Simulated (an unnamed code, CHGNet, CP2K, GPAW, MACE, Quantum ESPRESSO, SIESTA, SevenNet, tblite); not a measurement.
**Running MgAl2C2 (P-3m1) (90 atoms) with Quantum ESPRESSO**

How do the settings of Quantum ESPRESSO change the result for MgAl2C2 (P-3m1) (90 atoms)? A plane-wave run serves as the yardstick.

Program: Quantum ESPRESSO 7.5. Level of theory: the method is named at each step. Results are calculated unless marked as measured.

### Step 1. The starting structure

The cell holds 90 atoms: 18 Mg, 36 Al and 36 C. Its edges and angles: a = 10.131 Å, b = 10.131 Å, c = 11.634 Å, α = 90.0°, β = 90.0°, γ = 120.0°. It derives from MgAl2C2 (P-3m1), repeated 3×3×2. MgAl2C2, space group P-3m1, structure from the Crystallography Open Database, 3 x 3 x 2 conventional cells; every coordinate displaced by a Gaussian of 0.01 Å. Then every atom was moved at random, 0.05 Å r.m.s. a Cartesian component.

The yardstick, on the same geometry:

| Item | Value |
| --- | --- |
| method | Kohn-Sham DFT, PBE, PAW, plane waves (unnamed code); cutoff 420 eV, Γ point, fermi-dirac smearing of 0.05 eV; PAW set soft_2 |
| r.m.s. force component | 1.39 eV/Å |
| longest force | 4.947 eV/Å |
| pressure | 3.651 GPa |
| gap (highest filled to lowest empty level) | 1.826 eV |
| SCF cycles | 8 |
| time | 9.1 s on 4 threads of Arm Neoverse V2, shared host |
| CPU time | 34 s |

### Step 2. PBE, sssp-1.3.0-efficiency, 45/360 Ry

Method: Kohn-Sham DFT, PBE, SSSP efficiency 1.3.0 pseudopotentials, plane waves.

The input, pw.in:

```
&control
  calculation = 'scf'
  pseudo_dir = './pseudo'
  outdir = './tmp'
  disk_io = 'none'
  tprnfor = .true.
  tstress = .true.
/
&system
  ibrav = 0
  nat = 90
  ntyp = 3
  ecutwfc = 45
  ecutrho = 360
  nosym = .true.
  occupations = 'smearing'
  smearing = 'fd'
  degauss = 0.003675
/
&electrons
  conv_thr = 4.5e-07
  electron_maxstep = 100
  mixing_beta = 0.2
  mixing_mode = 'local-TF'
  diagonalization = 'david'
/
ATOMIC_SPECIES
Mg 24.305 Mg.upf
Al 26.982 Al.upf
C 12.011 C.upf
CELL_PARAMETERS angstrom
10.13100 0.00000 0.00000
-5.06550 8.77370 0.00000
0.00000 0.00000 11.63400
ATOMIC_POSITIONS crystal
Mg 0.00131 0.99515 0.00119
Al 0.11553 0.21942 0.18463
Al 0.23121 0.11625 0.31749
C 0.10720 0.21629 0.37481
C 0.21734 0.11656 0.12707
Mg 0.99653 0.00601 0.49577
Al 0.10679 0.22520 0.68624
Al 0.22095 0.11450 0.80952
C 0.11056 0.22028 0.87648
C 0.21998 0.09898 0.63394
Mg 0.99991 0.33203 0.99667
Al 0.11245 0.55194 0.17732
Al 0.21768 0.43824 0.31121
C 0.11679 0.55070 0.37175
C 0.21685 0.43925 0.13315
Mg 0.00712 0.33418 0.50423
Al 0.11970 0.55634 0.68721
Al 0.21719 0.42832 0.81008
C 0.11515 0.56450 0.85746
C 0.21916 0.44229 0.63061
Mg 0.00535 0.67446 0.00568
Al 0.11077 0.89981 0.19352
Al 0.22213 0.77716 0.30765
C 0.11552 0.89089 0.37244
C 0.22890 0.79115 0.13065
Mg 0.00422 0.66397 0.49419
Al 0.11302 0.88525 0.69117
Al 0.21519 0.77945 0.81025
C 0.10948 0.88938 0.87783
C 0.22730 0.77310 0.63996
Mg 0.33241 0.00097 0.99828
Al 0.43641 0.21531 0.18612
Al 0.55971 0.10520 0.31297
C 0.44335 0.22359 0.37009
C 0.55439 0.10992 0.13968
Mg 0.33150 0.01142 0.50368
Al 0.44012 0.21759 0.68534
Al 0.56197 0.11175 0.80812
C 0.43603 0.22481 0.86452
C 0.55604 0.11458 0.63458
Mg 0.32845 0.32855 0.99822
Al 0.43984 0.55859 0.17901
Al 0.54991 0.44104 0.31411
C 0.44652 0.56016 0.37000
C 0.56057 0.44853 0.13774
Mg 0.33230 0.33531 0.49847
Al 0.45028 0.56120 0.68340
Al 0.54943 0.44434 0.81340
C 0.44452 0.54664 0.87412
C 0.55597 0.44772 0.63264
Mg 0.33076 0.66762 0.99058
Al 0.44878 0.88518 0.18174
Al 0.56250 0.77339 0.30716
C 0.45535 0.89544 0.37238
C 0.55107 0.77553 0.12896
Mg 0.33825 0.66297 0.49220
[... 30 atom lines left out ...]
Al 0.77931 0.89211 0.69074
Al 0.88932 0.78124 0.81421
C 0.78783 0.89524 0.85995
C 0.89427 0.78135 0.63155
K_POINTS gamma
```

On the command line:

```console
> OMP_NUM_THREADS=1 mpirun -np 2 pw.x -in pw.in > output.txt
```

The program printed:

```text
Program PWSCF
     gamma-point specific algorithms are used
     Parallelization info
     sticks:   dense  smooth     PW     G-vecs:    dense   smooth      PW
     Min        4536    2271    572               402413   142327   17809
     Max        4537    2272    575               402416   142328   17812
     Sum        9073    4543   1147               804829   284655   35621
     bravais-lattice index     =            0
     lattice parameter (alat)  =      19.1448  a.u.
     unit-cell volume          =    6978.4787 (a.u.)^3
     number of atoms/cell      =           90
     number of atomic types    =            3
     number of electrons       =       288.00
     number of Kohn-Sham states=          173
     kinetic-energy cutoff     =      45.0000  Ry
     charge density cutoff     =     360.0000  Ry
     scf convergence threshold =      4.5E-07
     mixing beta               =       0.2000
     number of iterations used =            8  local-TF  mixing
     Exchange-correlation= SLA  PW   PBX  PBC
                           (   1   4   3   4   0   0   0)
     crystal axes: (cart. coord. in units of alat)
               a(1) = (   1.000000   0.000000   0.000000 )
               a(2) = (  -0.500000   0.866025   0.000000 )
               a(3) = (   0.000000   0.000000   1.148357 )
     reciprocal axes: (cart. coord. in units 2 pi/alat)
               b(1) = (  1.000000  0.577350 -0.000000 )
               b(2) = (  0.000000  1.154701  0.000000 )
               b(3) = (  0.000000 -0.000000  0.870810 )
     PseudoPot. # 1 for Mg:
     Pseudo is Projector augmented-wave + core cor, Zval =  2.0
     PseudoPot. # 2 for Al:
     Pseudo is Projector augmented-wave + core cor, Zval =  3.0
     PseudoPot. # 3 for C :
     Pseudo is Projector augmented-wave + core cor, Zval =  4.0
     atomic species   valence    mass     pseudopotential
     Mg                2.00    24.30500     Mg( 1.00)
     Al                3.00    26.98200     Al( 1.00)
     C                 4.00    12.01100     C ( 1.00)
     No symmetry found
   Cartesian axes
     number of k points=     1  Fermi-Dirac smearing, width (Ry)=  0.0037
                       cart. coord. in units 2pi/alat
        k(    1) = (   0.0000000   0.0000000   0.0000000), wk =   2.0000000
     Dense  grid:   402415 G-vectors     FFT dimensions: ( 120, 120, 135)
     Smooth grid:   142328 G-vectors     FFT dimensions: (  81,  81,  96)
     Initial potential from superposition of free atoms
     starting charge     287.8994, renormalised to     288.0000
     Starting wfcs are  360 randomized atomic wfcs
     Self-consistent Calculation
     iteration #  1     ecut=    45.00 Ry     beta= 0.20
     total energy              =   -2692.96126933 Ry
     estimated scf accuracy    <      18.67720849 Ry
     iteration #  2     ecut=    45.00 Ry     beta= 0.20
     total energy              =   -2687.83124857 Ry
     estimated scf accuracy    <      11.61565269 Ry
     iteration #  3     ecut=    45.00 Ry     beta= 0.20
     total energy              =   -2690.16408676 Ry
     estimated scf accuracy    <       0.68335534 Ry
     iteration #  4     ecut=    45.00 Ry     beta= 0.20
     total energy              =   -2690.12316224 Ry
     estimated scf accuracy    <       0.40146752 Ry
     iteration #  5     ecut=    45.00 Ry     beta= 0.20
     total energy              =   -2690.07109652 Ry
     estimated scf accuracy    <       0.18815962 Ry
     iteration #  6     ecut=    45.00 Ry     beta= 0.20
     total energy              =   -2690.13536667 Ry
     estimated scf accuracy    <       0.03740817 Ry
[...]
total energy              =   -2690.13473478 Ry
[...]
iteration # 18     ecut=    45.00 Ry     beta= 0.20
     total energy              =   -2690.13473486 Ry
     estimated scf accuracy    <       0.00000178 Ry
     iteration # 19     ecut=    45.00 Ry     beta= 0.20
     total energy              =   -2690.13473413 Ry
     estimated scf accuracy    <       0.00000157 Ry
     iteration # 20     ecut=    45.00 Ry     beta= 0.20
     End of self-consistent calculation
          k = 0.0000 0.0000 0.0000 ( 17811 PWs)   bands (ev):
    -5.6996  -5.4082  -4.4252  -4.3255  -4.3038  -4.2979  -4.1879  -4.1231
    -4.0897  -4.0538  -3.9995  -3.9252  -3.8537  -3.7454  -3.7123  -3.0128
    -2.7966  -2.6940  -2.6854  -2.6699  -2.6429  -2.4934  -2.4766  -2.4086
    -2.3731  -2.3516  -2.3290  -2.2665  -2.2100  -2.1922  -2.1453  -2.0888
    -2.0154  -1.9431  -1.8973  -1.7868   1.1745   1.9306   1.9837   2.0464
     2.0645   2.0948   2.1198   2.1444   2.1560   2.2230   2.2322   2.3069
[...]
9.6429   9.6897   9.9739  10.0656  10.1450  10.1589  10.2181  10.2326
    10.2865  10.3230  10.3592  10.3897  10.4529  10.4910  10.9311  11.1856
    11.2482  11.2899  11.3849  11.3989  11.5076  11.5456  11.5659  11.5933
    11.6478  11.7268  11.7436  12.0192  12.2029
     the Fermi energy is     8.7449 ev
!    total energy              =   -2690.13473435 Ry
     total all-electron energy =    -27437.758150 Ry
     estimated scf accuracy    <       0.00000005 Ry
     smearing contrib. (-TS)   =      -0.00000001 Ry
     internal energy E=F+TS    =   -2690.13473434 Ry
     The total energy is F=E-TS. E is the sum of the following terms:
     one-electron contribution =     118.57539771 Ry
     hartree contribution      =     115.86049147 Ry
     xc contribution           =    -294.44992821 Ry
     ewald contribution        =    -595.96684547 Ry
     one-center paw contrib.   =   -2034.15384984 Ry
     convergence has been achieved in  20 iterations
     Forces acting on atoms (cartesian axes, Ry/au):
     atom    1 type  1   force =    -0.00842979    0.00768894   -0.00949475
     atom    2 type  2   force =    -0.06724038   -0.01568649   -0.07645006
     atom    3 type  2   force =    -0.04924184   -0.00918571    0.12431964
     atom    4 type  3   force =     0.00389963    0.01740381   -0.07756184
     atom    5 type  3   force =     0.05276175   -0.02509917    0.05517694
     atom    6 type  1   force =     0.01275235   -0.01855043    0.01722702
[...]
atom   88 type  2   force =     0.02404052   -0.02141171    0.08941575
     atom   89 type  3   force =    -0.05268677   -0.00672905   -0.00979315
     atom   90 type  3   force =    -0.01943928   -0.00841364    0.06279941
     Total force =     0.891921     Total SCF correction =     0.000183
     Computing stress (Cartesian axis) and pressure
          total   stress  (Ry/bohr**3)                   (kbar)     P=       36.56
   0.00037733  -0.00000592  -0.00002035           55.51       -0.87       -2.99
  -0.00000592   0.00041069   0.00001747           -0.87       60.41        2.57
  -0.00002035   0.00001747  -0.00004252           -2.99        2.57       -6.25
     Message from routine punch:
     Nothing written, as per user request (disk_io='none')
```

Banners, paths, timers and routine set-up lines are dropped from the logs unmarked, and long logs keep their key lines alone; longer cuts are marked.

Compared with the plane-wave run:

| Quantity | Value |
| --- | --- |
| r.m.s. force component | 1.396 eV/Å |
| r.m.s. difference of force components | 14.88 meV/Å |
| longest difference of force vectors | 43.22 meV/Å |
| force difference over r.m.s. force | 1.07 % |
| slope of forces against the reference's | 1.004 |
| correlation of force components | 1 |
| gap (highest filled to lowest empty level) | 1.814 eV |
| gap difference | -0.0113 eV |
| pressure | 3.656 GPa |
| pressure difference | 0.0044 GPa |

Length of the force difference by element (eV/Å):

```
element  atoms    mean    most
     Al     36   0.025   0.040
      C     36   0.031   0.043
     Mg     18  0.0048  0.0074
```

Levels nearest the highest filled one (eV from it): -0.81, -0.70, -0.69, -0.66, -0.56, -0.52, -0.49, -0.46, -0.20, -0.19, 0.00, 0.00, 1.81, 1.86, 2.15, 2.24, 2.32, 2.33, 2.39, 2.40, 2.46, 2.49, 2.53, 2.56.

The surroundings of Al83, which bears the longest force, nearest first, numbered as they follow in the input and with coordinates relative to it.

```
atom      x      y      z  distance (Å)  bonds     Fx     Fy  Fz (eV/Å)
Al83   0.00   0.00   0.00          0.00      4   0.03  -1.85       4.62
 C84  -1.68   0.87   0.74          2.03      7   0.22   0.10      -2.05
 C85   0.06  -0.13  -2.05          2.05      7  -0.55   1.31       0.86
 C24   1.72   0.91   0.74          2.08      7  -0.23   0.08      -1.93
 C74   0.04  -2.12   0.76          2.25      7  -0.37   1.33      -1.75
Al22   1.63   0.99  -1.34          2.33      4   1.29  -0.40      -3.66
Al82  -1.66   0.84  -1.46          2.36      4  -0.24   0.44      -2.73
Al72   0.06  -1.98  -1.45          2.46      4  -0.96  -1.21      -0.89
 Mg6  -0.06   1.92   2.17          2.90      6   0.33  -0.48       0.44
Mg26   1.75  -1.08   2.15          2.98      6  -0.45   0.12       0.57
Mg86  -1.75  -1.02   2.26          3.04      6   0.76  -0.17      -0.35
```

Forces lie 1.1 % from the reference's.

### Step 3. PBE, gbrv-1.5, 40/200 Ry

Method: Kohn-Sham DFT, PBE, GBRV 1.5 ultrasoft pseudopotentials, plane waves.

The pseudopotential files are exchanged too: ./pseudo now holds the set gbrv-pbe-1.5.

Edit pw.in of step 2 so:

```diff
@@ -12,4 +12,4 @@
   ntyp = 3
-  ecutwfc = 45
-  ecutrho = 360
+  ecutwfc = 40
+  ecutrho = 200
   nosym = .true.
```

The program printed:

```text
[banner, memory and clock lines left out]
Program PWSCF
     gamma-point specific algorithms are used
     bravais-lattice index     =            0
     lattice parameter (alat)  =      19.1448  a.u.
     unit-cell volume          =    6978.4787 (a.u.)^3
     number of atoms/cell      =           90
     number of atomic types    =            3
     number of electrons       =       432.00
     number of Kohn-Sham states=          259
     kinetic-energy cutoff     =      40.0000  Ry
[... lines left out ...]
     scf convergence threshold =      4.5E-07
[... lines left out ...]
     number of k points=     1  Fermi-Dirac smearing, width (Ry)=  0.0037
[... lines left out ...]
     total energy              =   -2913.11294727 Ry
[... lines left out ...]
     total energy              =   -2908.41772226 Ry
[... lines left out ...]
     total energy              =   -2910.02950073 Ry
[... lines left out ...]
     total energy              =   -2909.87088819 Ry
[... lines left out ...]
     total energy              =   -2909.87088831 Ry
[... lines left out ...]
          k = 0.0000 0.0000 0.0000 ( 14906 PWs)   bands (ev):
   -66.9538 -66.9527 -66.8855 -66.8728 -66.8544 -66.7776 -66.7670 -66.6798
   -66.6586 -66.6542 -66.6539 -66.6362 -66.5941 -66.5310 -66.4890 -66.4769
   -66.4644 -66.4422 -33.7319 -33.7267 -33.7206 -33.7186 -33.7154 -33.7135
[...]
12.3709  12.4430  12.4613  12.7257  12.9091  13.0121  13.0511  13.0886
    13.1138  13.1744  13.2454  13.2713  13.3095  13.3457  13.3795  13.3965
    13.4267  13.4385  13.4615
     the Fermi energy is     9.4874 ev
!    total energy              =   -2909.87088841 Ry
     estimated scf accuracy    <       0.00000019 Ry
     smearing contrib. (-TS)   =      -0.00000001 Ry
     internal energy E=F+TS    =   -2909.87088840 Ry
     The total energy is F=E-TS. E is the sum of the following terms:
     one-electron contribution =   -1775.34433478 Ry
     hartree contribution      =    1027.76096083 Ry
     xc contribution           =    -594.79118632 Ry
     ewald contribution        =   -1567.49632812 Ry
     convergence has been achieved in  17 iterations
     Forces acting on atoms (cartesian axes, Ry/au):
     atom    1 type  1   force =    -0.00849748    0.00758937   -0.00945271
     atom    2 type  2   force =    -0.06667329   -0.01555890   -0.07626301
     atom    3 type  2   force =    -0.04877312   -0.00910828    0.12370693
[...]
atom   89 type  3   force =    -0.05246030   -0.00670631   -0.01062174
     atom   90 type  3   force =    -0.01929479   -0.00837266    0.06304416
     Total force =     0.888686     Total SCF correction =     0.001519
     Computing stress (Cartesian axis) and pressure
          total   stress  (Ry/bohr**3)                   (kbar)     P=       36.16
   0.00037084  -0.00000581  -0.00002019           54.55       -0.85       -2.97
  -0.00000581   0.00040393   0.00001725           -0.85       59.42        2.54
  -0.00002019   0.00001725  -0.00003725           -2.97        2.54       -5.48
     Message from routine punch:
     Nothing written, as per user request (disk_io='none')
```

Numbers from this run, and their distance from the reference:

* r.m.s. force component: 1.391 eV/Å
* r.m.s. difference of force components: 6.312 meV/Å
* longest difference of force vectors: 20.89 meV/Å
* force difference over r.m.s. force: 0.4541 %
* slope of forces against the reference's: 1
* correlation of force components: 1
* gap (highest filled to lowest empty level): 1.823 eV
* gap difference: -0.0024 eV
* pressure: 3.616 GPa
* pressure difference: -0.035 GPa

Against the first run (1.1 %), the force difference from the reference is 0.45 %.

(Continued in part 2 of 2.)

[Also dropped from logs without a mark: logging warnings of Python, and SIESTA's first energy breakdown and zero terms.]

[Logs are printed without paths, hosts, clocks, repeated set-up lines and the standing remarks that a program may print on its own settings, such as how far it seeks lower states.]

[Hosts, paths, dates, database ids (printed as entryN), source tags and the programs' standing remarks are cut or masked in the printed files.]
